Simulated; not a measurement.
# The substitutional impurity B_C in SiC (P6_3mc) at charge −1

How does the lattice of SiC (P6_3mc) respond to B_C at charge −1, and which states lie at the filling edge? The model is a cell of 108 host atoms with 1 C taken out and 1 B put in.

Program: an electronic-structure code. Level of theory: plane-wave PAW DFT, r2SCAN and HSE06; relaxation and single points of a defect supercell at fixed charge in a uniform background. Results are calculated unless marked as measured.

**1. Starting point**

The cell holds 108 atoms: 54 Si, 53 C and 1 B. Its edges and angles: a = 9.236 Å, b = 9.236 Å, c = 15.108 Å, α = 90.0°, β = 90.0°, γ = 120.0°. It derives from SiC (space group P6_3mc). Nearest the centre at fractional (0.556, 0.444, 0.542): B59 at 0.00 Å, Si89 at 1.89 Å, Si53 at 1.89 Å, Si101 at 1.89 Å, Si51 at 1.89 Å, C23 at 3.08 Å, C47 at 3.08 Å, C11 at 3.08 Å. The cell carries charge −1.

The host's dielectric constants go in as inputs: (7.09, 7.09, 7.35) for the electrons alone, (10.43, 10.43, 10.95) with the ions, computed on the host (DFPT, PBEsol, on the r2SCAN cell), and a cell off the functional's own equilibrium shifts the ionic part.

The cell's shortest repeat is 9.2 Å.

**2. Geometry, r2SCAN**

Each atom starts 0.05 Å or so off its site in a random direction: a symmetric start keeps its symmetry, and would miss off-centre moves and Jahn–Teller distortions. Forces are taken at one point at (¼, ¼, ¼). The cell holds 1 electron more than the neutral one, with a uniform background that keeps it neutral on the whole.

qm1.relax/input.yaml reads:

```yaml
crystal:
  lattice:
    - [3.07866498, 0.0, 0.0]
    - [-1.53933249, 2.66620208, 0.0]
    - [0.0, 0.0, 15.1078644]
  atoms:
    - { symbol: Si, position: [0.333333, 0.666667, 0.832985] }
    - { symbol: Si, position: [0.666667, 0.333333, 0.332985] }
    - { symbol: Si, position: [0.666667, 0.333333, 0.666501] }
    - { symbol: Si, position: [0.333333, 0.666667, 0.166501] }
    - { symbol: Si, position: [0.0, 0.0, 0.499722] }
    - { symbol: Si, position: [0.0, 0.0, 0.999722] }
    - { symbol: C, position: [0.0, 0.0, 0.874367] }
    - { symbol: C, position: [0.0, 0.0, 0.374367] }
    - { symbol: C, position: [0.333333, 0.666667, 0.707997] }
    - { symbol: C, position: [0.666667, 0.333333, 0.207997] }
    - { symbol: C, position: [0.666667, 0.333333, 0.541528] }
    - { symbol: C, position: [0.333333, 0.666667, 0.041528] }
  supercell: [3, 3, 1]
  defects: [{ substitution: { at: 58, symbol: B } }]
total_charge: -1
basis:
  ecutwfc: 500
  xc_grid: 2
hamiltonian:
  xc: r2scan
  pseudopotentials: { kind: paw, paw: { folder: soft_1 } }
kpoints:
  mp_grid: { grid: [1, 1, 1], shift: [0.25, 0.25, 0.25] }
scf:
  occupations: { method: fixed }
  max_iter: 80
output:
  forces: true
  charged_corrections:
    epsilon: [7.09, 7.09, 7.35]
    static_epsilon: [10.43, 10.43, 10.95]
    defect_position: [0.555556, 0.444444, 0.541529]
relax:
  f_tol: 0.02
  max_steps: 60
  random_displacement: { amplitude: 0.05, seed: 108 }
checkpoint:
  write: "../qm1.relax.run"
  compress: false
  write_wavefunctions: true
  write_every: 100000
```

Command:

```bash
$ dft run input.yaml --threads 8 --pin off --max-ram 18841MiB --backend cpu --events-out ev --progress --plain --runs-dir out
```

Numbers of over 12 decimals in the logs are rounded to 6 here.

What it wrote:

```text
[... repeated set-up lines and file paths are left out, and long positions are rounded to six places ...]
Engine: dft, aarch64-unknown-linux-gnu
Pseudopotentials: kind: paw
Pseudopotential: Si, paw, valence charge 4, recommended cutoff 500 eV (meta_gga), soft_1/Si.paw
Pseudopotential: C, paw, valence charge 4, recommended cutoff 500 eV (meta_gga), soft_1/C.paw
Pseudopotential: B, paw, valence charge 3, recommended cutoff 500 eV (meta_gga), soft_1/B.paw
Functional definition: r2SCAN
  parameter k0 = 0.174
  parameter k1 = 0.065
  parameter a1 = 4.9479
  exchange = r2scan_x(k0 = k0, k1 = k1, a1 = a1)
  correlation = r2scan_c
Crystal: 108 atoms, lattice volume = 1116.095 Å³
Basis set: ecut = 500 eV, 28399 PW (Γ), exchange–correlation on 144×144×240 points (8 copies of the dense FFT grid, shifted against one another)
Bands: 324, of which v1, the nominal top of the filled ones, is band 216 counted from 1 (215 counted from 0)
Symmetry: 1 space group operations
k-points: 1
Non-local potential: Si, projectors of the file, l = 0: 2, l = 1: 2, l = 2: 1
Non-local potential: C, projectors of the file, l = 0: 2, l = 1: 2, l = 2: 1
Non-local potential: B, projectors of the file, l = 0: 2, l = 1: 2, l = 2: 1
PAW form: soft (Blöchl's): semilocal exchange-correlation on the pseudo side does not see the compensation charge
PAW frozen core: Si, regenerated for the run's functional (the file was generated under x = pbe(κ = 0.804, μ = 0.219515), c = pbe(β = 0.066725))
PAW frozen core: C, regenerated for the run's functional (the file was generated under x = pbe(κ = 0.804, μ = 0.219515), c = pbe(β = 0.066725))
PAW frozen core: B, regenerated for the run's functional (the file was generated under x = pbe(κ = 0.804, μ = 0.219515), c = pbe(β = 0.066725))
PAW one-centre angular grid: Si, 302 points (default); XC on 160 Gauss nodes
PAW one-centre angular grid: C, 302 points (default); XC on 219 of its mesh's 2255 points in the sphere
PAW one-centre angular grid: B, 302 points (default); XC on 223 of its mesh's 2233 points in the sphere
Initial density: superposition of atomic densities (chi_scale 0.1, normalization cell, long waves kept (reshape's long-wave potential 0.20 eV rms))
Initial wavefunctions: pseudopotential atomic-orbital guess
Functional: x = r2scan, c = r2scan; τ floored in thin density (d = 2e-4 eV/Å³)
SCF iter   1: F=—  HF=-48084.059964 eV  |F-HF|=—  |Δ(HF+E_count)|=         —  Δρ=1.32e-1  dr2=2.42e2  dr2_τ=2.74e1  ethr=3.10e-3  ⟨swp⟩=5.0  Hψ=1114  notcnv=0  defer=103
preconditioner: auto → Resta (q_TF=auto, 2.329 Å⁻¹)  ε∞=3.9  [insulator: Δε(μ)=4.110 eV  Ē_g=13.646 eV  n_scr=244 (ndim 8)  ℏωp=23.1 eV  f_vac=0.000  ε∞_Penn≈3.9]
SCF iter   2: F=—  HF=-48023.985994 eV  |F-HF|=—  |Δ(HF+E_count)|=    6.01e1  Δρ=4.91e-2  dr2=2.63e1  dr2_τ=2.63e0  ethr=3.10e-3  ⟨swp⟩=3.0  Hψ=678  notcnv=0  defer=103
SCF iter   3: F=—  HF=-48025.143493 eV  |F-HF|=—  |Δ(HF+E_count)|=    1.16e0  Δρ=1.83e-2  dr2=2.50e0  dr2_τ=8.96e-2  ethr=3.10e-3  ⟨swp⟩=3.0  Hψ=427  notcnv=0  defer=106
SCF iter   4: F=—  HF=-48025.603528 eV  |F-HF|=—  |Δ(HF+E_count)|=   4.60e-1  Δρ=1.83e-3  dr2=3.35e-2  dr2_τ=5.01e-3  ethr=5.79e-4  ⟨swp⟩=3.0  Hψ=550  notcnv=0  defer=106
SCF iter   5: F=—  HF=-48025.608417 eV  |F-HF|=—  |Δ(HF+E_count)|=   4.89e-3  Δρ=4.97e-4  dr2=2.44e-3  dr2_τ=1.19e-4  ethr=7.75e-6  ⟨swp⟩=3.0  Hψ=388  notcnv=0  defer=106
SCF iter   6: F=—  HF=-48025.608917 eV  |F-HF|=—  |Δ(HF+E_count)|=   5.00e-4  Δρ=1.20e-4  dr2=2.55e-4  dr2_τ=1.73e-5  ethr=5.65e-7  ⟨swp⟩=3.0  Hψ=542  notcnv=0  defer=106
SCF iter   7: F=—  HF=-48025.608922 eV  |F-HF|=—  |Δ(HF+E_count)|=   4.45e-6  Δρ=3.11e-5  dr2=1.24e-5  dr2_τ=9.93e-7  ethr=5.90e-8  ⟨swp⟩=3.0  Hψ=437  notcnv=0  defer=106
SCF iter   8: F=-48025.608923 eV  HF=-48025.608923 eV  |F-HF|=1.25e-7  |Δ(HF+E_count)|=   1.09e-6  Δρ=7.04e-6  dr2=6.21e-7  dr2_τ=6.67e-8  ethr=2.31e-9  ⟨swp⟩=4.0  Hψ=923  notcnv=0
SCF 1 converged in 8 iterations: F = -48025.608923 eV  dr2 = 6.21e-7
  greatest PAW one-centre occupation: 0.667 electrons in one spin orbital (limit 2), on the C atom at site 55 (counted from 0), in its partial waves of l = 0
relax step   1: F+E_penalty+E_count = -48025.60892254 eV  Δ(F+E_penalty+E_count) = +0.000e0 eV  max|allowed force component| = 2.194e0 eV/Å  Δτ_max = 0.0000 Å  (8 SCF iters, dr2 threshold 1.00e-5 eV, accepted)
[... the SCF cycles and remarks between the steps are left out from here to the last step ...]
relax step   2: F+E_penalty+E_count = -48028.17094605 eV  Δ(F+E_penalty+E_count) = -2.562e0 eV  max|allowed force component| = 1.028e0 eV/Å  Δτ_max = 0.0724 Å  (6 SCF iters, dr2 threshold 1.00e-4 eV, accepted)
relax step   3: F+E_penalty+E_count = -48028.96550386 eV  Δ(F+E_penalty+E_count) = -7.946e-1 eV  max|allowed force component| = 1.008e-1 eV/Å  Δτ_max = 0.0390 Å  (5 SCF iters, dr2 threshold 6.61e-5 eV, accepted)
relax step   4: F+E_penalty+E_count = -48028.96709977 eV  Δ(F+E_penalty+E_count) = -1.596e-3 eV  max|allowed force component| = 1.186e-1 eV/Å  Δτ_max = 0.0102 Å  (5 SCF iters, dr2 threshold 6.36e-7 eV, accepted)
relax step   5: F+E_penalty+E_count = -48028.96876957 eV  Δ(F+E_penalty+E_count) = -1.670e-3 eV  max|allowed force component| = 9.180e-3 eV/Å  Δτ_max = 0.0082 Å  (4 SCF iters, dr2 threshold 8.80e-7 eV, accepted)
iter 1 solved again at ethr=1.58e-10 eV; its pass at ethr=3.10e-3 eV (dr2=6.84e-7 eV) is discarded
SCF iter   1: F=—  HF=-48028.968769 eV  |F-HF|=—  |Δ(HF+E_count)|=         —  Δρ=9.71e-6  dr2=6.84e-7  dr2_τ=5.27e-8  ethr=1.58e-10  ⟨swp⟩=1.0  Hψ=730  notcnv=0  defer=106
SCF iter   2: F=—  HF=-48028.968770 eV  |F-HF|=—  |Δ(HF+E_count)|=   2.35e-7  Δρ=5.80e-6  dr2=2.26e-7  dr2_τ=6.50e-9  ethr=1.58e-10  ⟨swp⟩=3.0  Hψ=423  notcnv=0  defer=106
SCF iter   3: F=-48028.968770 eV  HF=-48028.968770 eV  |F-HF|=3.46e-9  |Δ(HF+E_count)|=   1.94e-7  Δρ=1.07e-6  dr2=1.07e-8  dr2_τ=2.18e-9  ethr=2.31e-11  ⟨swp⟩=4.0  Hψ=923  notcnv=0
SCF 6 converged in 3 iterations: F = -48028.968770 eV  dr2 = 1.07e-8
relax step   6: F+E_penalty+E_count = -48028.96876971 eV  Δ(F+E_penalty+E_count) = -1.389e-7 eV  max|allowed force component| = 9.180e-3 eV/Å  Δτ_max = 0.0000 Å  (3 SCF iters, accepted)
NSCF: frozen V_eff on 1 k-points
the band table was solved once a step of the walk had ended and its energy, with any forces and stress, was formed, with the checks that follow a solve (1770 applications of the Hamiltonian). They found nothing against the state; [...]
iter 1 solved again at ethr=2.49e-12 eV; its pass at ethr=3.10e-3 eV (dr2=1.07e-8 eV) is discarded
SCF iter   1: F=—  HF=-48028.968770 eV  |F-HF|=—  |Δ(HF+E_count)|=         —  Δρ=1.07e-6  dr2=1.08e-8  dr2_τ=2.18e-9  ethr=2.49e-12  ⟨swp⟩=1.0  Hψ=900  notcnv=0
SCF iter   2: F=-48028.968770 eV  HF=-48028.968770 eV  |F-HF|=2.64e-9  |Δ(HF+E_count)|=   3.57e-9  Δρ=6.10e-7  dr2=2.96e-9  dr2_τ=1.13e-10  ethr=2.49e-12  ⟨swp⟩=3.0  Hψ=710  notcnv=0
SCF 7 converged in 2 iterations: F = -48028.968770 eV  dr2 = 2.96e-9
NSCF: frozen V_eff on 1 k-points
the band table was solved once a step of the walk had ended and its energy, with any forces and stress, was formed, with the checks that follow a solve (1052 applications of the Hamiltonian). They found nothing against the state; [...]
SCF converged after 2 iterations
Free energy (F): -48028.968770 eV
Harris-Foulkes:  -48028.968770 eV  (|F-HF|=2.64e-9)
Internal energy: -48028.968770 eV  (E = F + TS)
E sigma→0 (E₀):  -48028.968770 eV
Fermi energy:    9.522513 eV
--- Per-component energies (eV) ---
  E_band       = 1375.033609
  E_kinetic    = 7195.555873
  E_local      = -5082.163096  (includes V_loc(G=0)·N_el)
  E_nonlocal   = 2370.518995
  E_hartree    = 1728.011673
  E_xc         = -5477.159389
  E_vxc        = -6359.166050  (∫ρ·V_xc dr)
  E_paw        = -33454.087444  (= ΣΔE_a)
  E_vpaw       = -501.189907  (= ΣTr[D̂ρ^β])
  E_aug_tail   = 0.000797  (compensation charges beyond the density's cutoff)
  E_vtau       = 295.453647  (kinetic-family band-sum trace: ∫τ·v_τ [+ j·A + Jᵃ·Aᵃ] dr)
  E_ewald      = -15304.187333
  E_core_change = -5.458845  (= ΣΔE_core)
  E_smearing   = -0.000000  (= −TS)
  E_closure    = 0.000000  (closes the sum)
  E_deformation_potential = -18.093434  (in the stress; not in F)
  Σ components = -48028.968770   (vs F -48028.968770, Δ=0.00e0)
--- Forces (eV/Å), atoms counted from 1 ---
  atom   1  Si     0.00107783    -0.00017477     0.00304591
  atom   2  Si    -0.00274666    -0.00151722    -0.00446302
  [... 8 atoms left out ...]
  atom  11  C     -0.00070606     0.00173962     0.00094144
  [... 11 atoms left out ...]
  atom  23  C      0.00681299    -0.00188429    -0.00203906
  [... 23 atoms left out ...]
  atom  47  C     -0.00019395     0.00004941    -0.00045640
  [... 3 atoms left out ...]
  atom  51  Si    -0.00145100     0.00400588     0.00762751
  [... 1 atom left out ...]
  atom  53  Si    -0.00247845     0.00284356     0.00313583
  [... 5 atoms left out ...]
  atom  59  B      0.00282717    -0.00133758    -0.00954279
  [... 11 atoms left out ...]
  atom  71  C      0.00236210    -0.00294890     0.00025537
  [... 17 atoms left out ...]
  atom  89  Si    -0.00444275     0.00113010     0.00422283
  [... 11 atoms left out ...]
  atom 101  Si    -0.00383538     0.00144052     0.00349556
  [... 5 atoms left out ...]
  atom 107  C     -0.00309800    -0.00055404     0.00259880
  [... 1 atom left out ...]
  max |Σ_I F_I| component: 7.90e-2 eV/Å
--- Charged-cell corrections in eV (Makov–Payne, q = -1.000 e, ε = [10.430, 10.430, 10.950]) ---
  F (periodic)     = -48028.968770  (uncorrected; the corrections below are reported, never added to it)
  E_corr1          = +0.166523  (monopole, q²α_M/2ε̄L, of the cell on which ε is isotropic)
  F Makov-Payne    = -48028.802247  (F + E_corr1; no measured alignment; for a localised charge, not one spread in a band: unchecked)
  no potential alignment in this run, which stands beside a crystal: run the host's input off dft write-host-input, and read the two finished runs by dft place-levels (neither reads a slab, a wire or a sheet, whose cell leaves a vacuum)
--- Band table (eV) ---
  k-point 0: bands = ["-6.4899", "-6.1553", "-6.0188", "-5.9804", [... 316 left out ...] "18.0858", "18.1071", "18.1354", "18.1893"]
--- Relaxed structure (6 steps of the walk, 6 accepted, 0 SCFs on fresh bases) ---
  F+E_penalty+E_count = -48028.96876971 eV   max|allowed force component| = 9.180e-3 eV/Å
  atoms:
    - { symbol: Si, position: [0.111833, 0.221741, 0.832522] }
    - { symbol: Si, position: [0.221640, 0.111624, 0.332858] }
    [... 8 atoms left out ...]
    - { symbol: C, position: [0.219973, 0.109394, 0.541381] }
    [... 11 atoms left out ...]
    - { symbol: C, position: [0.219738, 0.444232, 0.541432] }
    [... 23 atoms left out ...]
    - { symbol: C, position: [0.555686, 0.109121, 0.541366] }
    [... 3 atoms left out ...]
    - { symbol: Si, position: [0.555608, 0.444205, 0.667770] }
    [... 1 atom left out ...]
    - { symbol: Si, position: [0.331429, 0.332934, 0.499407] }
    [... 5 atoms left out ...]
    - { symbol: B, position: [0.555574, 0.444484, 0.541608] }
    [... 11 atoms left out ...]
    - { symbol: C, position: [0.555772, 0.780243, 0.541431] }
    [... 17 atoms left out ...]
    - { symbol: Si, position: [0.667411, 0.332597, 0.499340] }
    [... 11 atoms left out ...]
    - { symbol: Si, position: [0.667084, 0.668583, 0.499378] }
    [... 5 atoms left out ...]
    - { symbol: C, position: [0.890633, 0.780063, 0.541370] }
    [... 1 atom left out ...]
```

Elapsed: 1.7 min, on 8 threads of Arm Neoverse V1, shared host; peak memory 3.1 GiB.

Step by step:

```csv
step,energy less that of the first step (eV),largest force component (eV/Å)
1,0.0000,2.1939
2,-2.5620,1.0283
3,-3.3566,0.1008
4,-3.3582,0.1186
5,-3.3598,0.0092
6,-3.3598,0.0092
```

The atoms that moved most (Å, from the sites as typed, ahead of the random displacement):

```csv
atom,dx,dy,dz,length
C45,0.003,-0.016,0.029,0.034
C104,-0.009,0.024,-0.022,0.033
C93,0.015,0.005,0.029,0.033
C56,-0.024,-0.004,-0.022,0.033
C57,-0.009,0.005,0.030,0.031
C92,0.007,-0.004,-0.022,0.024
C71,-0.011,0.021,-0.002,0.024
C23,-0.023,-0.001,-0.002,0.023
```

The largest force component ends at 0.0092 eV/Å, within the tolerance of 0.02 eV/Å. The energy fell by 3.36 eV, counted from the randomly displaced start.

Neighbours of B59 at the end:

```csv
atom,distance (Å)
Si89,1.900
Si101,1.903
Si53,1.903
Si51,1.906
C107,3.097
C11,3.097
C95,3.098
C47,3.098
C71,3.100
C23,3.101
C57,3.108
C93,3.112
C92,3.113
C45,3.113
C104,3.120
C56,3.120
```

(Part 1 of 2 ends here.)

[Logs are printed without paths, hosts, clocks, repeated set-up lines and the standing remarks that a program may print on its own settings, such as how far it seeks lower states.]

[Hosts, paths, dates, database ids (printed as entryN), source tags and the programs' standing remarks are cut or masked in the printed files.]

[A defect's name tells the site on which it was built; relaxed atoms can leave that site.]

[For some hosts the program warned that the k-mesh of the response run may be too coarse for force constants and the static dielectric constant; such warnings are not shown here.]
